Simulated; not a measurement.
# Charge state −1 of V_Mg in MgF2 (P4_2/mnm)

Aim: the structure, spin and electronic states of V_Mg in MgF2 (P4_2/mnm) with charge −1. The model is a cell of 72 host atoms with 1 Mg taken out.

Program: an electronic-structure code. Level of theory: plane-wave PAW DFT, PBEsol; relaxation and single points of a defect supercell at fixed charge in a uniform background. Results are calculated unless marked as measured.

### Step 1. Set-up

The cell holds 71 atoms: 23 Mg and 48 F. Its edges and angles: a = 9.279 Å, b = 9.279 Å, c = 9.191 Å, α = 90.0°, β = 90.0°, γ = 90.0°. It derives from MgF2 (space group P4_2/mnm). Nearest the centre at fractional (0.500, 0.500, 0.667): F15 at 1.99 Å, F70 at 1.99 Å, F48 at 2.00 Å, F28 at 2.00 Å, F54 at 2.00 Å, F34 at 2.00 Å, Mg62 at 3.06 Å, Mg56 at 3.06 Å. The cell carries charge −1.

Screening for the image-charge correction: ε∞ = (2.03, 2.03, 2.06), ε0 = (5.73, 5.73, 4.84), from a response run on this crystal (DFPT, PBEsol) at that run's own cell.

The cell's shortest repeat is 9.2 Å.

Spin is on, and the cell's moment is fixed at 1 μB.

### Step 2. Relaxation, PBEsol

Random displacements of about 0.05 Å break the site symmetry at the start, so that the relaxation can reach a distorted minimum if there is one. Forces are taken at one point at (¼, ¼, ¼). The cell holds 1 electron more than the neutral one, with a uniform background that keeps it neutral on the whole. The electron count is odd, so at least one spin is unpaired; this run locks the moment at 1 μB.

qm1_M1.relax/input.yaml

```yaml
crystal:
  lattice:
    - [9.27873723, 0.0, 0.0]
    - [0.0, 9.27873723, 0.0]
    - [0.0, 0.0, 9.19092355]
  atoms:
    - { symbol: Mg, position: [0.25, 0.25, 0.16666667] }
    - { symbol: Mg, position: [0.0, 0.0, 0.0] }
    - { symbol: F, position: [0.34826869, 0.34826869, 0.0] }
    - { symbol: F, position: [0.40173131, 0.09826869, 0.16666667] }
    - { symbol: F, position: [0.15173131, 0.15173131, 0.0] }
    - { symbol: F, position: [0.09826869, 0.40173131, 0.16666667] }
    - { symbol: Mg, position: [0.25, 0.25, 0.5] }
    - { symbol: Mg, position: [0.0, 0.0, 0.33333333] }
    - { symbol: F, position: [0.34826869, 0.34826869, 0.33333333] }
    - { symbol: F, position: [0.40173131, 0.09826869, 0.5] }
    - { symbol: F, position: [0.15173131, 0.15173131, 0.33333333] }
    - { symbol: F, position: [0.09826869, 0.40173131, 0.5] }
    - { symbol: Mg, position: [0.25, 0.25, 0.83333333] }
    - { symbol: Mg, position: [0.0, 0.0, 0.66666667] }
    - { symbol: F, position: [0.34826869, 0.34826869, 0.66666667] }
    - { symbol: F, position: [0.40173131, 0.09826869, 0.83333333] }
    - { symbol: F, position: [0.15173131, 0.15173131, 0.66666667] }
    - { symbol: F, position: [0.09826869, 0.40173131, 0.83333333] }
    - { symbol: Mg, position: [0.25, 0.75, 0.16666667] }
    - { symbol: Mg, position: [0.0, 0.5, 0.0] }
    - { symbol: F, position: [0.34826869, 0.84826869, 0.0] }
    - { symbol: F, position: [0.40173131, 0.59826869, 0.16666667] }
    - { symbol: F, position: [0.15173131, 0.65173131, 0.0] }
    - { symbol: F, position: [0.09826869, 0.90173131, 0.16666667] }
    - { symbol: Mg, position: [0.25, 0.75, 0.5] }
    - { symbol: Mg, position: [0.0, 0.5, 0.33333333] }
    - { symbol: F, position: [0.34826869, 0.84826869, 0.33333333] }
    - { symbol: F, position: [0.40173131, 0.59826869, 0.5] }
    - { symbol: F, position: [0.15173131, 0.65173131, 0.33333333] }
    - { symbol: F, position: [0.09826869, 0.90173131, 0.5] }
    - { symbol: Mg, position: [0.25, 0.75, 0.83333333] }
    - { symbol: Mg, position: [0.0, 0.5, 0.66666667] }
    - { symbol: F, position: [0.34826869, 0.84826869, 0.66666667] }
    - { symbol: F, position: [0.40173131, 0.59826869, 0.83333333] }
    - { symbol: F, position: [0.15173131, 0.65173131, 0.66666667] }
    - { symbol: F, position: [0.09826869, 0.90173131, 0.83333333] }
    - { symbol: Mg, position: [0.75, 0.25, 0.16666667] }
    - { symbol: Mg, position: [0.5, 0.0, 0.0] }
    - { symbol: F, position: [0.84826869, 0.34826869, 0.0] }
    - { symbol: F, position: [0.90173131, 0.09826869, 0.16666667] }
    - { symbol: F, position: [0.65173131, 0.15173131, 0.0] }
    - { symbol: F, position: [0.59826869, 0.40173131, 0.16666667] }
    - { symbol: Mg, position: [0.75, 0.25, 0.5] }
    - { symbol: Mg, position: [0.5, 0.0, 0.33333333] }
    - { symbol: F, position: [0.84826869, 0.34826869, 0.33333333] }
    - { symbol: F, position: [0.90173131, 0.09826869, 0.5] }
    - { symbol: F, position: [0.65173131, 0.15173131, 0.33333333] }
    - { symbol: F, position: [0.59826869, 0.40173131, 0.5] }
    - { symbol: Mg, position: [0.75, 0.25, 0.83333333] }
    - { symbol: Mg, position: [0.5, 0.0, 0.66666667] }
    - { symbol: F, position: [0.84826869, 0.34826869, 0.66666667] }
    - { symbol: F, position: [0.90173131, 0.09826869, 0.83333333] }
    - { symbol: F, position: [0.65173131, 0.15173131, 0.66666667] }
    - { symbol: F, position: [0.59826869, 0.40173131, 0.83333333] }
    - { symbol: Mg, position: [0.75, 0.75, 0.16666667] }
    - { symbol: Mg, position: [0.5, 0.5, 0.0] }
    - { symbol: F, position: [0.84826869, 0.84826869, 0.0] }
    - { symbol: F, position: [0.90173131, 0.59826869, 0.16666667] }
    - { symbol: F, position: [0.65173131, 0.65173131, 0.0] }
    - { symbol: F, position: [0.59826869, 0.90173131, 0.16666667] }
    - { symbol: Mg, position: [0.75, 0.75, 0.5] }
    - { symbol: Mg, position: [0.5, 0.5, 0.33333333] }
    - { symbol: F, position: [0.84826869, 0.84826869, 0.33333333] }
    - { symbol: F, position: [0.90173131, 0.59826869, 0.5] }
    - { symbol: F, position: [0.65173131, 0.65173131, 0.33333333] }
    - { symbol: F, position: [0.59826869, 0.90173131, 0.5] }
    - { symbol: Mg, position: [0.75, 0.75, 0.83333333] }
    - { symbol: F, position: [0.84826869, 0.84826869, 0.66666667] }
    - { symbol: F, position: [0.90173131, 0.59826869, 0.83333333] }
    - { symbol: F, position: [0.65173131, 0.65173131, 0.66666667] }
    - { symbol: F, position: [0.59826869, 0.90173131, 0.83333333] }
  host:
    repeats: [2, 2, 3]
    atoms:
      - { symbol: Mg, position: [0.5, 0.5, 0.5] }
      - { symbol: Mg, position: [0.0, 0.0, 0.0] }
      - { symbol: F, position: [0.69653738, 0.69653738, 0.0] }
      - { symbol: F, position: [0.80346262, 0.19653738, 0.5] }
      - { symbol: F, position: [0.30346262, 0.30346262, 0.0] }
      - { symbol: F, position: [0.19653738, 0.80346262, 0.5] }
total_charge: -1
basis:
  ecutwfc: 420
  xc_grid: 2
hamiltonian:
  xc: pbesol
  pseudopotentials: { kind: paw, paw: { folder: soft_1 }, xc_functional: pbe }
kpoints:
  mp_grid: { grid: [1, 1, 1], shift: [0.25, 0.25, 0.25] }
magnetization:
  spin_polarized: true
  initial_magnetization: 1
  spin_locking: { lock_magnetization: hard }
scf:
  occupations: { method: fixed }
  max_iter: 80
output:
  forces: true
  charged_corrections:
    epsilon: [2.03, 2.03, 2.06]
    static_epsilon: [5.73, 5.73, 4.84]
    defect_position: [0.5, 0.5, 0.666667]
relax:
  f_tol: 0.02
  max_steps: 80
  random_displacement: { amplitude: 0.05, seed: 6144 }
checkpoint:
  write: "../qm1_M1.relax.run"
  compress: false
  write_wavefunctions: true
  write_every: 100000
```

Command:

```bash
$ dft run input.yaml --threads 4 --pin off --max-ram 15073MiB --backend cpu --events-out ev --progress --plain --runs-dir out
```

Numbers of over 12 decimals in the logs are rounded to 6 here.

Log:

```text
[... repeated set-up lines and file paths are left out, and long positions are rounded to six places ...]
Engine: dft, aarch64-unknown-linux-gnu
Pseudopotentials: kind: paw
Pseudopotential: Mg, paw, valence charge 10, recommended cutoff 420 eV (normal), soft_1/Mg.paw
Pseudopotential: F, paw, valence charge 7, recommended cutoff 420 eV (normal), soft_1/F.paw
Functional definition: PBEsol
  exchange = pbesol_x
  correlation = pbesol_c
Crystal: 71 atoms, lattice volume = 791.292 Å³
Basis set: ecut = 420 eV, 15483 PW (Γ), exchange–correlation on 128×128×128 points (8 copies of the dense FFT grid, shifted against one another)
Bands: 355, of which v1, the nominal top of the filled ones, is band 284 counted from 1 (283 counted from 0)
Symmetry: 1 space group operations
k-points: 1
Non-local potential: Mg, projectors of the file, l = 0: 3, l = 1: 2, l = 2: 1
Non-local potential: F, projectors of the file, l = 0: 2, l = 1: 2, l = 2: 1
PAW form: soft (Blöchl's): semilocal exchange-correlation on the pseudo side does not see the compensation charge
PAW frozen core: Mg, regenerated for the run's functional, and the local potential with it (the file was generated under x = pbe(κ = 0.804, μ = 0.219515), c = pbe(β = 0.066725))
PAW frozen core: F, regenerated for the run's functional, and the local potential with it (the file was generated under x = pbe(κ = 0.804, μ = 0.219515), c = pbe(β = 0.066725))
PAW one-centre angular grid: Mg, 110 points (default); XC on 64 Gauss nodes
PAW one-centre angular grid: F, 110 points (default); XC on 64 Gauss nodes
Initial density: superposition of atomic densities (chi_scale 0.1, normalization cell, long waves kept (reshape's long-wave potential 0.68 eV rms))
Starting moments: Σ|m| = 1 μB on 71 of 71 sites
Initial wavefunctions: pseudopotential atomic-orbital guess
Functional: x = pbesol(κ = 0.804, μ = 0.123457), c = pbesol(β = 0.046)
SCF iter   1: F=—  HF=-82527.491950 eV  |F-HF|=—  |Δ(HF+E_count)|=         —  Δρ=6.11e-2 (↑5.64e-2 ↓6.11e-2)  dr2=7.41e1  dr2_m=4.93e-1  M=1.000 μB ∫|m|=1.076 μB  β_m=0.30  ethr=3.10e-3  ⟨swp⟩=5.0  Hψ=2106  notcnv=0  defer=136
preconditioner: auto → Resta (q_TF=auto, 2.581 Å⁻¹)  ε∞=3.0  [insulator: Δε(μ)=0.154 eV  Ē_g=18.108 eV  n_scr=250 (ndim 8)  ℏωp=25.8 eV  f_vac=0.010  ε∞_Penn≈3.0]
spin=Collinear: Resta preconditioning applied to the charge; magnetization (m = ρ↑ − ρ↓) channel mixes plain (no charge-response kernel on spin).
SCF iter   2: F=—  HF=-82510.642171 eV  |F-HF|=—  |Δ(HF+E_count)|=    1.68e1  Δρ=3.78e-2 (↑3.23e-2 ↓3.78e-2)  dr2=2.98e1  dr2_m=5.08e-1  M=1.000 μB ∫|m|=1.083 μB  β_m=0.46  ethr=3.10e-3  ⟨swp⟩=2.0  Hψ=1288  notcnv=0  defer=134
SCF iter   3: F=—  HF=-82505.790373 eV  |F-HF|=—  |Δ(HF+E_count)|=    4.85e0  Δρ=3.47e-2 (↑1.59e-2 ↓3.47e-2)  dr2=1.58e1  dr2_m=1.13e0  M=1.000 μB ∫|m|=1.136 μB  β_m=0.44  ethr=3.10e-3  ⟨swp⟩=2.5  Hψ=1290  notcnv=0  defer=138
SCF iter   4: F=—  HF=-82503.315247 eV  |F-HF|=—  |Δ(HF+E_count)|=    2.48e0  Δρ=3.27e-2 (↑6.85e-3 ↓3.27e-2)  dr2=1.03e1  dr2_m=1.73e0  M=1.000 μB ∫|m|=1.145 μB  β_m=0.49  ethr=2.79e-3  ⟨swp⟩=2.0  Hψ=1063  notcnv=0  defer=137
SCF iter   5: F=—  HF=-82503.038767 eV  |F-HF|=—  |Δ(HF+E_count)|=   2.76e-1  Δρ=2.37e-2 (↑7.29e-3 ↓2.37e-2)  dr2=5.55e0  dr2_m=8.14e-1  M=1.000 μB ∫|m|=1.120 μB  β_m=0.46  ethr=1.82e-3  ⟨swp⟩=2.0  Hψ=1085  notcnv=0  defer=138
SCF iter   6: F=—  HF=-82502.839329 eV  |F-HF|=—  |Δ(HF+E_count)|=   1.99e-1  Δρ=2.91e-2 (↑3.90e-3 ↓2.91e-2)  dr2=7.14e0  dr2_m=1.33e0  M=1.000 μB ∫|m|=1.143 μB  β_m=0.38  ethr=9.79e-4  ⟨swp⟩=2.0  Hψ=974  notcnv=0  defer=138
SCF iter   7: F=—  HF=-82502.633892 eV  |F-HF|=—  |Δ(HF+E_count)|=   2.05e-1  Δρ=2.11e-2 (↑2.55e-3 ↓2.11e-2)  dr2=3.93e0  dr2_m=7.04e-1  M=1.000 μB ∫|m|=1.132 μB  β_m=0.37  ethr=9.79e-4  ⟨swp⟩=2.0  Hψ=968  notcnv=0  defer=139
SCF iter   8: F=—  HF=-82502.322825 eV  |F-HF|=—  |Δ(HF+E_count)|=   3.11e-1  Δρ=1.37e-2 (↑1.60e-3 ↓1.37e-2)  dr2=1.44e0  dr2_m=3.13e-1  M=1.000 μB ∫|m|=1.092 μB  β_m=0.31  ethr=6.94e-4  ⟨swp⟩=2.0  Hψ=693  notcnv=0  defer=139
SCF iter   9: F=—  HF=-82502.297489 eV  |F-HF|=—  |Δ(HF+E_count)|=   2.53e-2  Δρ=1.82e-2 (↑1.54e-3 ↓1.82e-2)  dr2=2.66e0  dr2_m=5.87e-1  M=1.000 μB ∫|m|=1.104 μB  β_m=0.34  ethr=2.54e-4  ⟨swp⟩=2.0  Hψ=833  notcnv=0  defer=139
SCF iter  10: F=—  HF=-82502.229090 eV  |F-HF|=—  |Δ(HF+E_count)|=   6.84e-2  Δρ=1.19e-2 (↑1.31e-3 ↓1.19e-2)  dr2=1.13e0  dr2_m=2.58e-1  M=1.000 μB ∫|m|=1.086 μB  β_m=0.42  ethr=2.54e-4  ⟨swp⟩=2.0  Hψ=745  notcnv=0  defer=139
SCF iter  11: F=—  HF=-82502.225260 eV  |F-HF|=—  |Δ(HF+E_count)|=   3.83e-3  Δρ=1.24e-2 (↑7.20e-4 ↓1.24e-2)  dr2=1.27e0  dr2_m=2.72e-1  M=1.000 μB ∫|m|=1.086 μB  β_m=0.31  ethr=1.99e-4  ⟨swp⟩=1.5  Hψ=668  notcnv=0  defer=139
SCF iter  12: F=—  HF=-82502.236146 eV  |F-HF|=—  |Δ(HF+E_count)|=   1.09e-2  Δρ=1.26e-2 (↑7.28e-4 ↓1.26e-2)  dr2=1.27e0  dr2_m=2.72e-1  M=1.000 μB ∫|m|=1.087 μB  β_m=0.28  ethr=1.99e-4  ⟨swp⟩=2.0  Hψ=680  notcnv=0  defer=138
SCF iter  13: F=—  HF=-82502.204759 eV  |F-HF|=—  |Δ(HF+E_count)|=   3.14e-2  Δρ=6.27e-3 (↑5.74e-4 ↓6.27e-3)  dr2=2.90e-1  dr2_m=6.89e-2  M=1.000 μB ∫|m|=1.075 μB  β_m=0.24  ethr=1.99e-4  ⟨swp⟩=2.0  Hψ=580  notcnv=0  defer=136
SCF iter  14: F=—  HF=-82502.199428 eV  |F-HF|=—  |Δ(HF+E_count)|=   5.33e-3  Δρ=4.49e-3 (↑4.01e-4 ↓4.49e-3)  dr2=1.54e-1  dr2_m=3.53e-2  M=1.000 μB ∫|m|=1.075 μB  β_m=0.49  ethr=5.11e-5  ⟨swp⟩=1.5  Hψ=668  notcnv=0  defer=137
SCF iter  15: F=—  HF=-82502.223760 eV  |F-HF|=—  |Δ(HF+E_count)|=   2.43e-2  Δρ=9.05e-3 (↑5.56e-4 ↓9.05e-3)  dr2=6.59e-1  dr2_m=1.40e-1  M=1.000 μB ∫|m|=1.083 μB  β_m=0.25  ethr=2.71e-5  ⟨swp⟩=2.5  Hψ=880  notcnv=0  defer=139  recentre
SCF iter  16: F=—  HF=-82502.199810 eV  |F-HF|=—  |Δ(HF+E_count)|=   2.39e-2  Δρ=4.32e-3 (↑2.84e-4 ↓4.32e-3)  dr2=1.49e-1  dr2_m=3.31e-2  M=1.000 μB ∫|m|=1.075 μB  β_m=0.40  ethr=2.71e-5  ⟨swp⟩=2.5  Hψ=836  notcnv=0  defer=138
SCF iter  17: F=—  HF=-82502.197187 eV  |F-HF|=—  |Δ(HF+E_count)|=   2.62e-3  Δρ=1.54e-3 (↑1.55e-4 ↓1.54e-3)  dr2=1.80e-2  dr2_m=4.23e-3  M=1.000 μB ∫|m|=1.074 μB  β_m=0.54  ethr=2.62e-5  ⟨swp⟩=1.5  Hψ=668  notcnv=0  defer=136
SCF iter  18: F=—  HF=-82502.196971 eV  |F-HF|=—  |Δ(HF+E_count)|=   2.16e-4  Δρ=7.28e-4 (↑7.03e-5 ↓7.28e-4)  dr2=4.06e-3  dr2_m=9.40e-4  M=1.000 μB ∫|m|=1.073 μB  β_m=0.58  ethr=3.17e-6  ⟨swp⟩=2.0  Hψ=583  notcnv=0  defer=134
SCF iter  19: F=—  HF=-82502.198987 eV  |F-HF|=—  |Δ(HF+E_count)|=   2.02e-3  Δρ=8.29e-4 (↑5.46e-5 ↓8.29e-4)  dr2=5.71e-3  dr2_m=1.17e-3  M=1.000 μB ∫|m|=1.073 μB  β_m=0.42  ethr=7.17e-7  ⟨swp⟩=2.0  Hψ=742  notcnv=0  defer=134
[...]
SCF iter  23: F=—  HF=-82503.476837 eV  |F-HF|=—  |Δ(HF+E_count)|=   6.36e-8  Δρ=6.85e-6 (↑7.74e-7 ↓6.85e-6)  dr2=3.24e-7  dr2_m=8.41e-8  M=1.000 μB ∫|m|=1.072 μB  β_m=0.16  ethr=2.70e-10  ⟨swp⟩=1.0  Hψ=576  notcnv=0  defer=134
SCF iter  24: F=—  HF=-82503.476837 eV  |F-HF|=—  |Δ(HF+E_count)|=  7.86e-10  Δρ=3.96e-6 (↑6.39e-7 ↓3.96e-6)  dr2=1.28e-7  dr2_m=2.80e-8  M=1.000 μB ∫|m|=1.072 μB  β_m=0.18  ethr=5.72e-11  ⟨swp⟩=1.0  Hψ=576  notcnv=0  defer=134
iter 25 did not close the SCF: its close was put off for a magnetic moment that had not settled (scf_convergence_deferred on its scf_iter line)
SCF iter  25: F=-82503.476837 eV  HF=-82503.476837 eV  |F-HF|=7.71e-9  |Δ(HF+E_count)|=  2.47e-10  Δρ=1.30e-6 (↑4.50e-7 ↓1.30e-6)  dr2=1.69e-8  dr2_m=2.80e-9  M=1.000 μB ∫|m|=1.072 μB  β_m=0.21  ethr=1.76e-11  ⟨swp⟩=2.0  Hψ=1256  notcnv=0
iter 26 did not close the SCF: its close was put off for a magnetic moment that had not settled (scf_convergence_deferred on its scf_iter line)
SCF iter  26: F=-82503.476837 eV  HF=-82503.476837 eV  |F-HF|=1.86e-8  |Δ(HF+E_count)|=  8.44e-10  Δρ=1.89e-6 (↑3.26e-7 ↓1.89e-6)  dr2=2.74e-8  dr2_m=6.23e-9  M=1.000 μB ∫|m|=1.072 μB  β_m=0.19  ethr=2.98e-12  ⟨swp⟩=1.0  Hψ=1294  notcnv=0
iter 27 did not close the SCF: its close was put off for a magnetic moment that had not settled (scf_convergence_deferred on its scf_iter line)
SCF iter  27: F=-82503.476837 eV  HF=-82503.476837 eV  |F-HF|=1.10e-8  |Δ(HF+E_count)|=   1.02e-9  Δρ=1.38e-6 (↑2.26e-7 ↓1.38e-6)  dr2=1.60e-8  dr2_m=3.24e-9  M=1.000 μB ∫|m|=1.072 μB  β_m=0.15  ethr=2.98e-12  ⟨swp⟩=1.0  Hψ=1294  notcnv=0
iter 28 did not close the SCF: its close was put off for a magnetic moment that had not settled (scf_convergence_deferred on its scf_iter line)
SCF iter  28: F=-82503.476837 eV  HF=-82503.476837 eV  |F-HF|=2.82e-9  |Δ(HF+E_count)|=  5.38e-10  Δρ=8.10e-7 (↑1.21e-7 ↓8.10e-7)  dr2=4.68e-9  dr2_m=1.16e-9  M=1.000 μB ∫|m|=1.072 μB  β_m=0.13  ethr=2.81e-12  ⟨swp⟩=1.0  Hψ=1294  notcnv=0
iter 29 did not close the SCF: its close was put off for a magnetic moment that had not settled (scf_convergence_deferred on its scf_iter line)
SCF iter  29: F=-82503.476837 eV  HF=-82503.476837 eV  |F-HF|=5.91e-9  |Δ(HF+E_count)|=  5.38e-10  Δρ=1.05e-6 (↑6.35e-8 ↓1.05e-6)  dr2=7.55e-9  dr2_m=2.03e-9  M=1.000 μB ∫|m|=1.072 μB  β_m=0.13  ethr=1.00e-12  ⟨swp⟩=1.0  Hψ=1295  notcnv=0
SCF iter  30: F=-82503.476837 eV  HF=-82503.476837 eV  |F-HF|=1.02e-10  |Δ(HF+E_count)|=  8.73e-11  Δρ=2.31e-7 (↑7.67e-8 ↓2.31e-7)  dr2=2.37e-10  dr2_m=9.62e-11  M=1.000 μB ∫|m|=1.072 μB  ethr=1.00e-12  ⟨swp⟩=1.0  Hψ=1300  notcnv=0
SCF 5 converged in 30 iterations: F = -82503.476837 eV  dr2 = 2.37e-10
relax step   5: F+E_penalty+E_count = -82503.47683667 eV  Δ(F+E_penalty+E_count) = -5.326e-4 eV  max|allowed force component| = 1.450e-2 eV/Å  Δτ_max = 0.0197 Å  (30 SCF iters, accepted)
NSCF: frozen V_eff on 1 k-points
the band table was solved once a step of the walk had ended and its energy, with any forces and stress, was formed, with the checks that follow a solve (3004 applications of the Hamiltonian). They found nothing against the state; [...]
SCF converged after 30 iterations
Stability checked in part: among states of this total moment the steps that led to this state did not find it unstable. No probe was made; neither looks for a lower state of another moment (fixed_total_moment; see scf.lower_state_search)
Magnetization: 1.0000 μB (284.0000 up, 283.0000 down)
Absolute magnetization: 1.0732 μB (∫|ρ↑−ρ↓|, with the PAW one-centre terms)
Spin contamination: 0.0009 ħ² per cell (⟨S²⟩ above its minimum at these occupations)
Per-site moments (μB) at R_I (Å): [(-5.563342652917638e-5, 0.817197), (-6.218645240521582e-6, 0.822098), (0.012843, 0.817344), [... 68 left out ...]
Free energy (F): -82503.476837 eV
Harris-Foulkes:  -82503.476837 eV  (|F-HF|=1.02e-10)
Internal energy: -82503.476837 eV  (E = F + TS)
E sigma→0 (E₀):  -82503.476837 eV
Fermi energy:    2.186789 (↑ 2.033075, ↓ 2.186789) eV
--- Per-component energies (eV) ---
  E_band       = -9705.378255
  E_kinetic    = 11180.032656
  E_local      = -66029.970324  (includes V_loc(G=0)·N_el)
  E_nonlocal   = 8695.886460
  E_hartree    = 23223.761548
  E_xc         = -4285.248705
  E_vxc        = -5534.761847  (∫ρ·V_xc dr)
  E_paw        = -16182.163447  (= ΣΔE_a)
  E_vpaw       = -4464.118009  (= ΣTr[D̂ρ^β])
  E_aug_tail   = 0.030022  (compensation charges beyond the density's cutoff)
  E_ewald      = -39109.196127
  E_core_change = 3.391081  (= ΣΔE_core)
  E_smearing   = -0.000000  (= −TS)
  E_closure    = 0.000000  (closes the sum)
  E_deformation_potential = -12.525420  (in the stress; not in F)
  Σ components = -82503.476837   (vs F -82503.476837, Δ=0.00e0)
--- Forces (eV/Å), atoms counted from 1 ---
  atom   1  Mg    -0.00037624     0.00132525    -0.00486530
  atom   2  Mg    -0.00180357    -0.00394519    -0.00133789
  [... 12 atoms left out ...]
  atom  15  F     -0.00266039    -0.00599559     0.00970969
  [... 12 atoms left out ...]
  atom  28  F     -0.00734853    -0.01019189    -0.00625829
  [... 4 atoms left out ...]
  atom  33  F      0.00035656    -0.00108314     0.00029324
  atom  34  F      0.00489601     0.00618611     0.00691156
  atom  35  F     -0.00024098     0.00131274    -0.00160780
  [... 12 atoms left out ...]
  atom  48  F     -0.01450028    -0.00575547    -0.00363307
  [... 5 atoms left out ...]
  atom  54  F      0.00169801     0.00670883     0.00324321
  [... 1 atom left out ...]
  atom  56  Mg    -0.00125308    -0.00480828    -0.00618444
  [... 5 atoms left out ...]
  atom  62  Mg     0.00532301     0.00137403    -0.00180469
  [... 7 atoms left out ...]
  atom  70  F      0.00934617     0.00705584    -0.00426944
  [... 1 atom left out ...]
  max |Σ_I F_I| component: 3.51e-6 eV/Å
--- Charged-cell corrections in eV (Makov–Payne, q = -1.000 e, ε = [5.730, 5.730, 4.840]) ---
  F (periodic)     = -82503.476837  (uncorrected; the corrections below are reported, never added to it)
  E_corr1          = +0.406973  (monopole, q²α_M/2ε̄L, of the cell on which ε is isotropic)
  F Makov-Payne    = -82503.069864  (F + E_corr1; no measured alignment; for a localised charge, not one spread in a band: unchecked)
  no potential alignment in this run, which stands beside a crystal: run the host's input off dft write-host-input, and read the two finished runs by dft place-levels (neither reads a slab, a wire or a sheet, whose cell leaves a vacuum)
--- Band table (eV) ---
  k-point 0 ↑: bands = ["-68.7155", "-68.7140", "-68.7019", "-68.7018", [... 347 left out ...] "17.5472", "17.6134", "17.6398", "17.6632"]
  k-point 0 ↓: bands = ["-68.7155", "-68.7140", "-68.7019", "-68.7018", [... 347 left out ...] "17.5513", "17.6221", "17.6457", "17.6674"]
--- Relaxed structure (5 steps of the walk, 5 accepted, 0 SCFs on fresh bases) ---
  F+E_penalty+E_count = -82503.47683667 eV   max|allowed force component| = 1.450e-2 eV/Å
  atoms:
    - { symbol: Mg, position: [0.250310, 0.249733, 0.166658] }
    - { symbol: Mg, position: [0.000648, 7.231945318748625e-5, 6.515538698528878e-5] }
    [... 12 atoms left out ...]
    - { symbol: F, position: [0.344553, 0.344171, 0.664898] }
    [... 12 atoms left out ...]
    - { symbol: F, position: [0.395443, 0.607723, 0.481744] }
    [... 4 atoms left out ...]
    - { symbol: F, position: [0.344845, 0.852664, 0.666793] }
    - { symbol: F, position: [0.392488, 0.604688, 0.851727] }
    - { symbol: F, position: [0.147359, 0.654950, 0.666665] }
    [... 12 atoms left out ...]
    - { symbol: F, position: [0.608509, 0.394909, 0.481583] }
    [... 5 atoms left out ...]
    - { symbol: F, position: [0.605436, 0.391904, 0.851918] }
    [... 1 atom left out ...]
    - { symbol: Mg, position: [0.500603, 0.500068, -0.004845] }
    [... 5 atoms left out ...]
    - { symbol: Mg, position: [0.499891, 0.499355, 0.338462] }
    [... 7 atoms left out ...]
    - { symbol: F, position: [0.655635, 0.655246, 0.668473] }
    [... 1 atom left out ...]
```

Elapsed: 6.7 min, on 4 threads of Arm Neoverse V1, shared host; peak memory 3.1 GiB.

(Part 1 of 2 ends here.)

[Logs are printed without paths, hosts, clocks, repeated set-up lines and the standing remarks that a program may print on its own settings, such as how far it seeks lower states.]

[Hosts, paths, dates, database ids (printed as entryN), source tags and the programs' standing remarks are cut or masked in the printed files.]

[A defect's name tells the site on which it was built; relaxed atoms can leave that site.]

[For some hosts the program warned that the k-mesh of the response run may be too coarse for force constants and the static dielectric constant; such warnings are not shown here.]
